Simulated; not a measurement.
# V_Mg (+1) in a 72-atom cell of MgH2 (P4_2/mnm)

How does the lattice of MgH2 (P4_2/mnm) respond to V_Mg at charge +1, and which states lie at the filling edge? The model is a cell of 72 host atoms with 1 Mg taken out.

Program: an electronic-structure code. Level of theory: plane-wave PAW DFT, PBEsol; relaxation and single points of a defect supercell at fixed charge in a uniform background. Results are calculated unless marked as measured.

## (1) The starting structure

The cell holds 71 atoms: 23 Mg and 48 H. Cell: a = 8.954 Å, b = 8.954 Å, c = 9.023 Å, α = 90.0°, β = 90.0°, γ = 90.0°. It derives from MgH2 (space group P4_2/mnm). Nearest the centre at fractional (0.500, 0.500, 0.667): H15 at 1.93 Å, H70 at 1.93 Å, H48 at 1.95 Å, H28 at 1.95 Å, H54 at 1.95 Å, H34 at 1.95 Å, Mg62 at 3.01 Å, Mg56 at 3.01 Å. The cell carries charge +1.

Screening for the image-charge correction: ε∞ = (4.16, 4.16, 4.21), ε0 = (11.89, 11.89, 8.50), from a response run on this crystal (DFPT, PBEsol) at that run's own cell.

The cell's shortest repeat is 9.0 Å.

Spin is on, and the cell's moment is fixed at 3 μB.

## (2) Relaxing the atoms, PBEsol

Each atom starts 0.05 Å or so off its site in a random direction: a symmetric start keeps its symmetry, and would miss off-centre moves and Jahn–Teller distortions. Forces are taken at one point at (¼, ¼, ¼). The cell holds 1 electron fewer than the neutral one, with a uniform background that keeps it neutral on the whole. The moment is locked at 3 μB to get this spin state; other moments, where tried, are runs of their own.

Contents of qp1_M3.relax/input.yaml:

```yaml
crystal:
  lattice:
    - [8.95437031, 0.0, 0.0]
    - [0.0, 8.95437031, 0.0]
    - [0.0, 0.0, 9.0232221]
  atoms:
    - { symbol: Mg, position: [0.25, 0.25, 0.16666667] }
    - { symbol: Mg, position: [0.0, 0.0, 0.0] }
    - { symbol: H, position: [0.34777188, 0.34777188, 0.0] }
    - { symbol: H, position: [0.40222812, 0.09777188, 0.16666667] }
    - { symbol: H, position: [0.15222812, 0.15222812, 0.0] }
    - { symbol: H, position: [0.09777188, 0.40222812, 0.16666667] }
    - { symbol: Mg, position: [0.25, 0.25, 0.5] }
    - { symbol: Mg, position: [0.0, 0.0, 0.33333333] }
    - { symbol: H, position: [0.34777188, 0.34777188, 0.33333333] }
    - { symbol: H, position: [0.40222812, 0.09777188, 0.5] }
    - { symbol: H, position: [0.15222812, 0.15222812, 0.33333333] }
    - { symbol: H, position: [0.09777188, 0.40222812, 0.5] }
    - { symbol: Mg, position: [0.25, 0.25, 0.83333333] }
    - { symbol: Mg, position: [0.0, 0.0, 0.66666667] }
    - { symbol: H, position: [0.34777188, 0.34777188, 0.66666667] }
    - { symbol: H, position: [0.40222812, 0.09777188, 0.83333333] }
    - { symbol: H, position: [0.15222812, 0.15222812, 0.66666667] }
    - { symbol: H, position: [0.09777188, 0.40222812, 0.83333333] }
    - { symbol: Mg, position: [0.25, 0.75, 0.16666667] }
    - { symbol: Mg, position: [0.0, 0.5, 0.0] }
    - { symbol: H, position: [0.34777188, 0.84777188, 0.0] }
    - { symbol: H, position: [0.40222812, 0.59777188, 0.16666667] }
    - { symbol: H, position: [0.15222812, 0.65222812, 0.0] }
    - { symbol: H, position: [0.09777188, 0.90222812, 0.16666667] }
    - { symbol: Mg, position: [0.25, 0.75, 0.5] }
    - { symbol: Mg, position: [0.0, 0.5, 0.33333333] }
    - { symbol: H, position: [0.34777188, 0.84777188, 0.33333333] }
    - { symbol: H, position: [0.40222812, 0.59777188, 0.5] }
    - { symbol: H, position: [0.15222812, 0.65222812, 0.33333333] }
    - { symbol: H, position: [0.09777188, 0.90222812, 0.5] }
    - { symbol: Mg, position: [0.25, 0.75, 0.83333333] }
    - { symbol: Mg, position: [0.0, 0.5, 0.66666667] }
    - { symbol: H, position: [0.34777188, 0.84777188, 0.66666667] }
    - { symbol: H, position: [0.40222812, 0.59777188, 0.83333333] }
    - { symbol: H, position: [0.15222812, 0.65222812, 0.66666667] }
    - { symbol: H, position: [0.09777188, 0.90222812, 0.83333333] }
    - { symbol: Mg, position: [0.75, 0.25, 0.16666667] }
    - { symbol: Mg, position: [0.5, 0.0, 0.0] }
    - { symbol: H, position: [0.84777188, 0.34777188, 0.0] }
    - { symbol: H, position: [0.90222812, 0.09777188, 0.16666667] }
    - { symbol: H, position: [0.65222812, 0.15222812, 0.0] }
    - { symbol: H, position: [0.59777188, 0.40222812, 0.16666667] }
    - { symbol: Mg, position: [0.75, 0.25, 0.5] }
    - { symbol: Mg, position: [0.5, 0.0, 0.33333333] }
    - { symbol: H, position: [0.84777188, 0.34777188, 0.33333333] }
    - { symbol: H, position: [0.90222812, 0.09777188, 0.5] }
    - { symbol: H, position: [0.65222812, 0.15222812, 0.33333333] }
    - { symbol: H, position: [0.59777188, 0.40222812, 0.5] }
    - { symbol: Mg, position: [0.75, 0.25, 0.83333333] }
    - { symbol: Mg, position: [0.5, 0.0, 0.66666667] }
    - { symbol: H, position: [0.84777188, 0.34777188, 0.66666667] }
    - { symbol: H, position: [0.90222812, 0.09777188, 0.83333333] }
    - { symbol: H, position: [0.65222812, 0.15222812, 0.66666667] }
    - { symbol: H, position: [0.59777188, 0.40222812, 0.83333333] }
    - { symbol: Mg, position: [0.75, 0.75, 0.16666667] }
    - { symbol: Mg, position: [0.5, 0.5, 0.0] }
    - { symbol: H, position: [0.84777188, 0.84777188, 0.0] }
    - { symbol: H, position: [0.90222812, 0.59777188, 0.16666667] }
    - { symbol: H, position: [0.65222812, 0.65222812, 0.0] }
    - { symbol: H, position: [0.59777188, 0.90222812, 0.16666667] }
    - { symbol: Mg, position: [0.75, 0.75, 0.5] }
    - { symbol: Mg, position: [0.5, 0.5, 0.33333333] }
    - { symbol: H, position: [0.84777188, 0.84777188, 0.33333333] }
    - { symbol: H, position: [0.90222812, 0.59777188, 0.5] }
    - { symbol: H, position: [0.65222812, 0.65222812, 0.33333333] }
    - { symbol: H, position: [0.59777188, 0.90222812, 0.5] }
    - { symbol: Mg, position: [0.75, 0.75, 0.83333333] }
    - { symbol: H, position: [0.84777188, 0.84777188, 0.66666667] }
    - { symbol: H, position: [0.90222812, 0.59777188, 0.83333333] }
    - { symbol: H, position: [0.65222812, 0.65222812, 0.66666667] }
    - { symbol: H, position: [0.59777188, 0.90222812, 0.83333333] }
  host:
    repeats: [2, 2, 3]
    atoms:
      - { symbol: Mg, position: [0.5, 0.5, 0.5] }
      - { symbol: Mg, position: [0.0, 0.0, 0.0] }
      - { symbol: H, position: [0.69554375, 0.69554375, 0.0] }
      - { symbol: H, position: [0.80445625, 0.19554375, 0.5] }
      - { symbol: H, position: [0.30445625, 0.30445625, 0.0] }
      - { symbol: H, position: [0.19554375, 0.80445625, 0.5] }
total_charge: 1
basis:
  ecutwfc: 420
  xc_grid: 2
hamiltonian:
  xc: pbesol
kpoints:
  mp_grid: { grid: [1, 1, 1], shift: [0.25, 0.25, 0.25] }
magnetization:
  spin_polarized: true
  initial_magnetization: 3
  spin_locking: { lock_magnetization: hard }
scf:
  occupations: { method: fixed }
  max_iter: 80
output:
  forces: true
  charged_corrections:
    epsilon: [4.16, 4.16, 4.21]
    static_epsilon: [11.89, 11.89, 8.5]
    defect_position: [0.5, 0.5, 0.666667]
relax:
  f_tol: 0.02
  max_steps: 80
  random_displacement: { amplitude: 0.05, seed: 437 }
checkpoint:
  write: "../qp1_M3.relax.run"
  compress: false
  write_wavefunctions: true
  write_every: 100000
```

The run is started by

```
> dft run input.yaml --threads 4 --pin off --max-ram 7536MiB --backend cpu --events-out ev --progress --plain --runs-dir out
```

Numbers of over 12 decimals in the logs are rounded to 6 here.

Output:

```text
[... repeated set-up lines and file paths are left out, and long positions are rounded to six places ...]
Engine: dft, aarch64-unknown-linux-gnu
Pseudopotentials: kind: paw
Pseudopotential: Mg, paw, valence charge 10, recommended cutoff 420 eV (normal), Mg.paw
Pseudopotential: H, paw, valence charge 1, recommended cutoff 420 eV (normal), H.paw
Functional definition: PBEsol
  exchange = pbesol_x
  correlation = pbesol_c
Crystal: 71 atoms, lattice volume = 723.489 Å³
Basis set: ecut = 420 eV, 14111 PW (Γ), exchange–correlation on 120×120×128 points (8 copies of the dense FFT grid, shifted against one another)
Bands: 211, of which v1, the nominal top of the filled ones, is band 139 counted from 1 (138 counted from 0)
Symmetry: 1 space group operations
k-points: 1
Non-local potential: Mg, projectors of the file, l = 0: 3, l = 1: 2, l = 2: 1
Non-local potential: H, projectors of the file, l = 0: 2, l = 1: 1
PAW form: soft (Blöchl's): semilocal exchange-correlation on the pseudo side does not see the compensation charge
PAW frozen core: Mg, regenerated for the run's functional, and the local potential with it (the file was generated under x = pbe(κ = 0.804, μ = 0.219515), c = pbe(β = 0.066725))
PAW one-centre angular grid: Mg, 110 points (default); XC on 64 Gauss nodes
PAW one-centre angular grid: H, 110 points (default); XC on 64 Gauss nodes
Initial density: superposition of atomic densities (chi_scale 0.1, normalization cell, long waves kept (reshape's long-wave potential 0.02 eV rms))
Starting moments: Σ|m| = 3 μB on 71 of 71 sites
Initial wavefunctions: pseudopotential atomic-orbital guess
Functional: x = pbesol(κ = 0.804, μ = 0.123457), c = pbesol(β = 0.046)
SCF iter   1: F=—  HF=-44747.818759 eV  |F-HF|=—  |Δ(HF+E_count)|=         —  Δρ=3.80e-2 (↑3.80e-2 ↓3.62e-2)  dr2=3.48e1  dr2_m=4.94e-1  M=3.000 μB ∫|m|=3.046 μB  β_m=0.30  ethr=3.10e-3  ⟨swp⟩=5.0  Hψ=1386  notcnv=0  defer=134
preconditioner: auto → Resta (q_TF=auto, 2.325 Å⁻¹)  ε∞=2.5  [insulator: Δε(μ)=0.328 eV  Ē_g=10.982 eV  n_scr=154 (ndim 8)  ℏωp=13.3 eV  f_vac=0.000  ε∞_Penn≈2.5]
spin=Collinear: Resta preconditioning applied to the charge; magnetization (m = ρ↑ − ρ↓) channel mixes plain (no charge-response kernel on spin).
SCF iter   2: F=—  HF=-44741.572276 eV  |F-HF|=—  |Δ(HF+E_count)|=    6.25e0  Δρ=2.59e-2 (↑2.59e-2 ↓2.38e-2)  dr2=1.61e1  dr2_m=2.16e-1  M=3.000 μB ∫|m|=3.030 μB  β_m=0.61  ethr=3.10e-3  ⟨swp⟩=2.0  Hψ=445  notcnv=0  defer=138
SCF iter   3: F=—  HF=-44736.465292 eV  |F-HF|=—  |Δ(HF+E_count)|=    5.11e0  Δρ=8.76e-3 (↑2.56e-3 ↓8.76e-3)  dr2=1.61e0  dr2_m=1.02e-1  M=3.000 μB ∫|m|=3.065 μB  β_m=0.56  ethr=3.10e-3  ⟨swp⟩=2.0  Hψ=385  notcnv=0  defer=139
SCF iter   4: F=—  HF=-44736.391328 eV  |F-HF|=—  |Δ(HF+E_count)|=   7.40e-2  Δρ=3.77e-3 (↑1.85e-3 ↓3.77e-3)  dr2=3.01e-1  dr2_m=1.67e-2  M=3.000 μB ∫|m|=3.059 μB  β_m=0.51  ethr=5.82e-4  ⟨swp⟩=2.0  Hψ=444  notcnv=0  defer=140
SCF iter   5: F=—  HF=-44736.386758 eV  |F-HF|=—  |Δ(HF+E_count)|=   4.57e-3  Δρ=1.92e-3 (↑1.06e-3 ↓1.92e-3)  dr2=6.92e-2  dr2_m=4.42e-3  M=3.000 μB ∫|m|=3.063 μB  β_m=0.57  ethr=1.09e-4  ⟨swp⟩=2.0  Hψ=315  notcnv=0  defer=141
SCF iter   6: F=—  HF=-44736.390412 eV  |F-HF|=—  |Δ(HF+E_count)|=   3.65e-3  Δρ=1.30e-3 (↑6.00e-4 ↓1.30e-3)  dr2=3.09e-2  dr2_m=2.30e-3  M=3.000 μB ∫|m|=3.064 μB  β_m=0.59  ethr=2.50e-5  ⟨swp⟩=2.5  Hψ=346  notcnv=0  defer=141
SCF iter   7: F=—  HF=-44736.393172 eV  |F-HF|=—  |Δ(HF+E_count)|=   2.76e-3  Δρ=9.72e-4 (↑1.96e-4 ↓9.72e-4)  dr2=1.79e-2  dr2_m=1.35e-3  M=3.000 μB ∫|m|=3.066 μB  β_m=0.50  ethr=1.12e-5  ⟨swp⟩=2.5  Hψ=353  notcnv=0  defer=141
SCF iter   8: F=—  HF=-44736.392515 eV  |F-HF|=—  |Δ(HF+E_count)|=   6.57e-4  Δρ=1.98e-4 (↑1.14e-4 ↓1.98e-4)  dr2=7.75e-4  dr2_m=7.80e-5  M=3.000 μB ∫|m|=3.067 μB  β_m=0.49  ethr=6.47e-6  ⟨swp⟩=1.5  Hψ=286  notcnv=0  defer=140
SCF iter   9: F=—  HF=-44736.392596 eV  |F-HF|=—  |Δ(HF+E_count)|=   8.15e-5  Δρ=6.48e-5 (↑6.48e-5 ↓4.69e-5)  dr2=5.86e-5  dr2_m=8.39e-6  M=3.000 μB ∫|m|=3.068 μB  β_m=0.59  ethr=2.80e-7  ⟨swp⟩=1.5  Hψ=440  notcnv=0  defer=137
SCF iter  10: F=—  HF=-44736.392627 eV  |F-HF|=—  |Δ(HF+E_count)|=   3.10e-5  Δρ=3.49e-5 (↑2.52e-5 ↓3.49e-5)  dr2=2.81e-5  dr2_m=3.44e-6  M=3.000 μB ∫|m|=3.068 μB  β_m=0.58  ethr=2.11e-8  ⟨swp⟩=2.0  Hψ=376  notcnv=0  defer=138
SCF iter  11: F=—  HF=-44736.392632 eV  |F-HF|=—  |Δ(HF+E_count)|=   4.48e-6  Δρ=9.12e-6 (↑9.12e-6 ↓8.68e-6)  dr2=1.77e-6  dr2_m=2.19e-7  M=3.000 μB ∫|m|=3.068 μB  β_m=0.63  ethr=3.61e-9  ⟨swp⟩=2.0  Hψ=992  notcnv=0
SCF iter  12: F=-44736.392632 eV  HF=-44736.392632 eV  |F-HF|=5.12e-8  |Δ(HF+E_count)|=   7.05e-7  Δρ=3.05e-6 (↑2.04e-6 ↓3.05e-6)  dr2=2.23e-7  dr2_m=1.61e-8  M=3.000 μB ∫|m|=3.068 μB  ethr=6.38e-10  ⟨swp⟩=3.0  Hψ=752  notcnv=0
SCF 1 converged in 12 iterations: F = -44736.392632 eV  dr2 = 2.23e-7
  greatest PAW one-centre occupation: 1.000 electrons in one spin orbital (limit 2), on the Mg atom at site 30 (counted from 0), in its partial waves of l = 0
relax step   1: F+E_penalty+E_count = -44736.39263229 eV  Δ(F+E_penalty+E_count) = +0.000e0 eV  max|allowed force component| = 4.812e-1 eV/Å  Δτ_max = 0.0000 Å  (12 SCF iters, dr2 threshold 1.00e-5 eV, accepted)
[... the SCF cycles and remarks between the steps are left out from here to the last step ...]
relax step   2: F+E_penalty+E_count = -44736.87170332 eV  Δ(F+E_penalty+E_count) = -4.791e-1 eV  max|allowed force component| = 2.339e-1 eV/Å  Δτ_max = 0.1926 Å  (7 SCF iters, dr2 threshold 1.45e-5 eV, accepted)
relax step   3: F+E_penalty+E_count = -44737.06529802 eV  Δ(F+E_penalty+E_count) = -1.936e-1 eV  max|allowed force component| = 2.021e-1 eV/Å  Δτ_max = 0.1946 Å  (7 SCF iters, dr2 threshold 3.42e-6 eV, accepted)
relax step   4: F+E_penalty+E_count = -44737.27368640 eV  Δ(F+E_penalty+E_count) = -2.084e-1 eV  max|allowed force component| = 2.484e-1 eV/Å  Δτ_max = 0.1936 Å  (7 SCF iters, dr2 threshold 9.64e-6 eV, accepted)
relax step   5: F+E_penalty+E_count = -44737.55468235 eV  Δ(F+E_penalty+E_count) = -2.810e-1 eV  max|allowed force component| = 4.762e-1 eV/Å  Δτ_max = 0.1949 Å  (6 SCF iters, dr2 threshold 4.61e-5 eV, accepted)
relax step   6: F+E_penalty+E_count = -44737.92672246 eV  Δ(F+E_penalty+E_count) = -3.720e-1 eV  max|allowed force component| = 3.451e-1 eV/Å  Δτ_max = 0.1944 Å  (6 SCF iters, dr2 threshold 1.00e-4 eV, accepted)
relax step   7: F+E_penalty+E_count = -44737.72263321 eV  Δ(F+E_penalty+E_count) = +2.041e-1 eV  max|allowed force component| = 3.183e0 eV/Å  Δτ_max = 0.1903 Å  (7 SCF iters, dr2 threshold 6.25e-5 eV, rejected (line search))
[...]
relax step  51: F+E_penalty+E_count = -44738.82548096 eV  Δ(F+E_penalty+E_count) = -1.135e-2 eV  max|allowed force component| = 8.054e-2 eV/Å  Δτ_max = 0.1948 Å  (6 SCF iters, dr2 threshold 1.79e-5 eV, accepted)
relax step  52: F+E_penalty+E_count = -44738.81930628 eV  Δ(F+E_penalty+E_count) = +6.175e-3 eV  max|allowed force component| = 6.348e-1 eV/Å  Δτ_max = 0.1630 Å  (6 SCF iters, dr2 threshold 2.24e-6 eV, rejected (line search))
relax step  53: F+E_penalty+E_count = -44738.83897793 eV  Δ(F+E_penalty+E_count) = -1.350e-2 eV  max|allowed force component| = 5.711e-2 eV/Å  Δτ_max = 0.0795 Å  (7 SCF iters, accepted)
relax step  54: F+E_penalty+E_count = -44738.84829261 eV  Δ(F+E_penalty+E_count) = -9.315e-3 eV  max|allowed force component| = 3.359e-1 eV/Å  Δτ_max = 0.0975 Å  (6 SCF iters, dr2 threshold 1.13e-6 eV, accepted)
relax step  55: F+E_penalty+E_count = -44738.86479841 eV  Δ(F+E_penalty+E_count) = -1.651e-2 eV  max|allowed force component| = 5.390e-1 eV/Å  Δτ_max = 0.1432 Å  (4 SCF iters, dr2 threshold 5.67e-5 eV, accepted)
relax step  56: F+E_penalty+E_count = -44738.88746917 eV  Δ(F+E_penalty+E_count) = -2.267e-2 eV  max|allowed force component| = 4.238e-1 eV/Å  Δτ_max = 0.1945 Å  (4 SCF iters, dr2 threshold 1.00e-4 eV, accepted)
relax step  57: F+E_penalty+E_count = -44738.90583957 eV  Δ(F+E_penalty+E_count) = -1.837e-2 eV  max|allowed force component| = 1.368e-1 eV/Å  Δτ_max = 0.2000 Å  (4 SCF iters, dr2 threshold 1.00e-4 eV, accepted)
relax step  58: F+E_penalty+E_count = -44738.86739101 eV  Δ(F+E_penalty+E_count) = +3.845e-2 eV  max|allowed force component| = 3.008e-1 eV/Å  Δτ_max = 0.2000 Å  (6 SCF iters, dr2 threshold 1.95e-6 eV, rejected (line search))
relax step  59: F+E_penalty+E_count = -44738.90851366 eV  Δ(F+E_penalty+E_count) = -2.674e-3 eV  max|allowed force component| = 3.970e-1 eV/Å  Δτ_max = 0.0976 Å  (7 SCF iters, accepted)
relax step  60: F+E_penalty+E_count = -44738.91864772 eV  Δ(F+E_penalty+E_count) = -1.013e-2 eV  max|allowed force component| = 1.975e-2 eV/Å  Δτ_max = 0.0487 Å  (4 SCF iters, dr2 threshold 1.64e-5 eV, accepted)
iter 1 solved again at ethr=9.38e-10 eV; its pass at ethr=3.10e-3 eV (dr2=2.60e-6 eV) is discarded
SCF iter   1: F=—  HF=-44738.918647 eV  |F-HF|=—  |Δ(HF+E_count)|=         —  Δρ=9.21e-6 (↑9.13e-6 ↓9.21e-6)  dr2=2.60e-6  dr2_m=4.55e-8  M=3.000 μB ∫|m|=3.032 μB  β_m=0.30  ethr=9.38e-10  ⟨swp⟩=1.0  Hψ=974  notcnv=0  defer=136
SCF iter   2: F=—  HF=-44738.918647 eV  |F-HF|=—  |Δ(HF+E_count)|=   4.57e-7  Δρ=7.09e-6 (↑6.95e-6 ↓7.09e-6)  dr2=1.54e-6  dr2_m=2.68e-8  M=3.000 μB ∫|m|=3.032 μB  β_m=0.65  ethr=9.38e-10  ⟨swp⟩=1.0  Hψ=286  notcnv=0  defer=136
SCF iter   3: F=-44738.918648 eV  HF=-44738.918648 eV  |F-HF|=1.04e-8  |Δ(HF+E_count)|=   8.25e-7  Δρ=7.01e-7 (↑6.26e-7 ↓7.01e-7)  dr2=1.60e-8  dr2_m=1.82e-10  M=3.000 μB ∫|m|=3.032 μB  ethr=3.61e-11  ⟨swp⟩=2.0  Hψ=1086  notcnv=0
SCF 61 converged in 3 iterations: F = -44738.918648 eV  dr2 = 1.60e-8
relax step  61: F+E_penalty+E_count = -44738.91864808 eV  Δ(F+E_penalty+E_count) = -3.565e-7 eV  max|allowed force component| = 1.979e-2 eV/Å  Δτ_max = 0.0000 Å  (3 SCF iters, accepted)
NSCF: frozen V_eff on 1 k-points
the band table was solved once a step of the walk had ended and its energy, with any forces and stress, was formed, with the checks that follow a solve (2060 applications of the Hamiltonian). They found nothing against the state; [...]
SCF converged after 3 iterations
Magnetization: 3.0000 μB (140.0000 up, 137.0000 down)
Absolute magnetization: 3.0316 μB (∫|ρ↑−ρ↓|, with the PAW one-centre terms)
Spin contamination: 0.0059 ħ² per cell (⟨S²⟩ above its minimum at these occupations)
Per-site moments (μB) at R_I (Å): [(0.00569623, 0.792494), (0.00161706, 0.786443), (0.014862, 0.804711), [... 68 left out ...]
Free energy (F): -44738.918648 eV
Harris-Foulkes:  -44738.918648 eV  (|F-HF|=1.04e-8)
Internal energy: -44738.918648 eV  (E = F + TS)
E sigma→0 (E₀):  -44738.918648 eV
Fermi energy:    4.405290 (↑ 4.405290, ↓ 1.652522) eV
--- Per-component energies (eV) ---
  E_band       = -8647.444268
  E_kinetic    = 2392.917021
  E_local      = -40320.854530  (includes V_loc(G=0)·N_el)
  E_nonlocal   = 2271.524802
  E_hartree    = 14525.806444
  E_xc         = -1080.372164
  E_vxc        = -1403.974813  (∫ρ·V_xc dr)
  E_paw        = -6487.480276  (= ΣΔE_a)
  E_vpaw       = -638.609959  (= ΣTr[D̂ρ^β])
  E_aug_tail   = -0.058641  (compensation charges beyond the density's cutoff)
  E_ewald      = -16041.755135
  E_core_change = 1.353832  (= ΣΔE_core)
  E_smearing   = -0.000000  (= −TS)
  E_closure    = -0.000000  (closes the sum)
  E_deformation_potential = 9.803926  (in the stress; not in F)
  Σ components = -44738.918648   (vs F -44738.918648, Δ=0.00e0)
--- Forces (eV/Å), atoms counted from 1 ---
  atom   1  Mg     0.00354955     0.00247051    -0.00355472
  atom   2  Mg    -0.00265650    -0.00413611    -0.00167625
  [... 12 atoms left out ...]
  atom  15  H     -0.00740008     0.00813672     0.00584172
  [... 12 atoms left out ...]
  atom  28  H      0.00024408    -0.00039152    -0.00560013
  [... 5 atoms left out ...]
  atom  34  H      0.00475217     0.00993602    -0.00009010
  atom  35  H     -0.00156297    -0.00417585     0.00082868
  [... 12 atoms left out ...]
  atom  48  H      0.00119803    -0.00483008     0.00380012
  [... 4 atoms left out ...]
  atom  53  H      0.01008162     0.01590557     0.00369355
  atom  54  H     -0.00835930    -0.01486896     0.00726575
  [... 1 atom left out ...]
  atom  56  Mg    -0.00823674     0.01088323    -0.00962746
  [... 5 atoms left out ...]
  atom  62  Mg    -0.00673928     0.01308198    -0.01979253
  [... 7 atoms left out ...]
  atom  70  H     -0.00030347    -0.00399577    -0.00122944
  [... 1 atom left out ...]
  max |Σ_I F_I| component: 5.15e-5 eV/Å
--- Charged-cell corrections in eV (Makov–Payne, q = +1.000 e, ε = [11.890, 11.890, 8.500]) ---
  F (periodic)     = -44738.918648  (uncorrected; the corrections below are reported, never added to it)
  E_corr1          = +0.211756  (monopole, q²α_M/2ε̄L, of the cell on which ε is isotropic)
  F Makov-Payne    = -44738.706892  (F + E_corr1; no measured alignment; for a localised charge, not one spread in a band: unchecked)
  no potential alignment in this run, which stands beside a crystal: run the host's input off dft write-host-input, and read the two finished runs by dft place-levels (neither reads a slab, a wire or a sheet, whose cell leaves a vacuum)
--- Band table (eV) ---
  k-point 0 ↑: bands = ["-71.8362", "-71.7258", "-71.6967", "-71.6688", [... 203 left out ...] "12.6486", "12.6889", "12.7358", "12.8340"]
  k-point 0 ↓: bands = ["-71.8115", "-71.7224", "-71.6598", "-71.6340", [... 203 left out ...] "12.7896", "12.8359", "12.8714", "12.9905"]
--- Relaxed structure (61 steps of the walk, 55 accepted, 0 SCFs on fresh bases) ---
  F+E_penalty+E_count = -44738.91864808 eV   max|allowed force component| = 1.979e-2 eV/Å
  atoms:
    - { symbol: Mg, position: [0.249364, 0.254130, 0.163577] }
    - { symbol: Mg, position: [0.002947, -0.018455, 0.000894] }
    [... 12 atoms left out ...]
    - { symbol: H, position: [0.401223, 0.337019, 0.663096] }
    [... 12 atoms left out ...]
    - { symbol: H, position: [0.371703, 0.569054, 0.516663] }
    [... 5 atoms left out ...]
    - { symbol: H, position: [0.617321, 0.449431, 0.782411] }
    - { symbol: H, position: [0.153897, 0.651955, 0.659456] }
    [... 12 atoms left out ...]
    - { symbol: H, position: [0.439095, 0.615609, 0.548579] }
    [... 4 atoms left out ...]
    - { symbol: H, position: [0.644818, 0.162331, 0.668966] }
    - { symbol: H, position: [0.574939, 0.381172, 0.817385] }
    [... 1 atom left out ...]
    - { symbol: Mg, position: [0.470696, 0.523579, 0.002398] }
    [... 5 atoms left out ...]
    - { symbol: Mg, position: [0.520343, 0.473628, 0.329032] }
    [... 7 atoms left out ...]
    - { symbol: H, position: [0.643532, 0.646198, 0.664009] }
    [... 1 atom left out ...]
```

Run time: 9.1 min. Hardware: 4 threads of Arm Neoverse V1, shared host; peak memory 1.8 GiB; 36 min of CPU time.

(Part 1 of 2 ends here.)

[Logs are printed without paths, hosts, clocks, repeated set-up lines and the standing remarks that a program may print on its own settings, such as how far it seeks lower states.]

[Hosts, paths, dates, database ids (printed as entryN), source tags and the programs' standing remarks are cut or masked in the printed files.]

[A defect's name tells the site on which it was built; relaxed atoms can leave that site.]

[For some hosts the program warned that the k-mesh of the response run may be too coarse for force constants and the static dielectric constant; such warnings are not shown here.]
